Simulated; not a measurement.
# Hf, mode at q = (0, 0, -0.5) of 87.6i cm⁻¹, pattern of space group no. 63: energy from the parent against largest atomic shift, fitted and tested on a withheld row

System: Hf, mode at q = (0, 0, -0.5) of 87.6i cm⁻¹, pattern of space group no. 63, 2 Hf in the cell. Cell as run: a = 3.022, b = 3.022, c = 4.934 Å, angles 90.0, 90.0, 109.5°, 2 atoms. From the study “Hf (Im-3m, 1 atom in the cell): following an unstable mode”.

Method: DFT PBEsol, scalar-relativistic, plane waves, PAW; PAW set soft_1. Settings shared by all rows: cutoff 420 eV, Methfessel-Paxton occupations, smearing width 0.2 eV. Each path keeps the symmetry of its pattern, so a lower phase may lie along a pattern not tried. Spin-orbit coupling is left out, which can matter for the heavy elements here.

Results; the value marked ? is withheld:

| largest atomic shift (Å) | energy from the parent (meV/atom) |
| --- | --- |
| 0 | 0.0 |
| 0.04 | -3.8 |
| 0.08 | -14.4 |
| 0.14 | -38.1 |
| 0.22 | -68.0 |
| 0.32 | -77.3 |
| 0.45 | ? |
| 0.6 | 160.8 |

**Question.** What energy from the parent should the row at largest atomic shift = 0.45 Å hold? Fit a suitable law to the other rows.

**Law.** Measured from the parent, where it is zero, the energy is expanded in even powers of the amplitude, as for a mode whose two signs are alike. In symbols, E = c2 u² + c4 u⁴ + c6 u⁶, with energy from the parent in meV/atom.

**Fit.** Least squares on 6 rows gives c2 = -2174.09, c4 = 16515.6 and c6 = -25655.

| largest atomic shift (Å) | computed | fit | computed − fit |
| --- | --- | --- | --- |
| 0.04 | -3.8 | -3.44 | -0.36 |
| 0.08 | -14.4 | -13.24 | -1.16 |
| 0.14 | -38.1 | -36.46 | -1.64 |
| 0.22 | -68.0 | -69.45 | 1.45 |
| 0.32 | -77.3 | -77.00 | -0.30 |
| 0.6 | 160.8 | 160.79 | 0.01 |

The quadratic term is negative, so the parent is unstable along this mode; the fit's minimum lies at u = 0.285 Å, 81.4 meV/atom down.

**Prediction.** At largest atomic shift = 0.45 Å the law predicts 23.96 meV/atom. The computed value is -13.4 meV/atom, 37.36 below the prediction. The row lies between fitted rows, so this is an interpolation. The miss is 36 times the rms residual of the fit, 1.03.

So the prediction fails: the law follows the fitted rows but not this one.

Wall times in the study that this comes from, which may hold more runs than are used here (PBEsol, Hf, cutoff 420 eV), all on 4 threads of Arm Neoverse V2, shared host:

| run | atoms | k-mesh | q-mesh | runs | wall time |
| --- | --- | --- | --- | --- | --- |
| SCF | 1 | 8×8×8 | – | 1 | 0.93 s |
| cell relaxation | 1 | 8×8×8 | – | 1 | 1.6 s |
| cell relaxation | 1 | 16×16×16 | – | 2 | 3.5 to 3.9 s each |
| DFPT phonons | 1 | 16×16×16 | 4×4×4 | 3 | 2.2 to 2.7 min each |
| SCF | 1 | 16×16×16 | – | 2 | 0.91 to 1.1 s each |
| SCF | 2 | 14×14×8 | – | 8 | 4 to 5.5 s each |

[Hosts, paths, dates, database ids (printed as entryN), source tags and the programs' standing remarks are cut or masked in the printed files.]
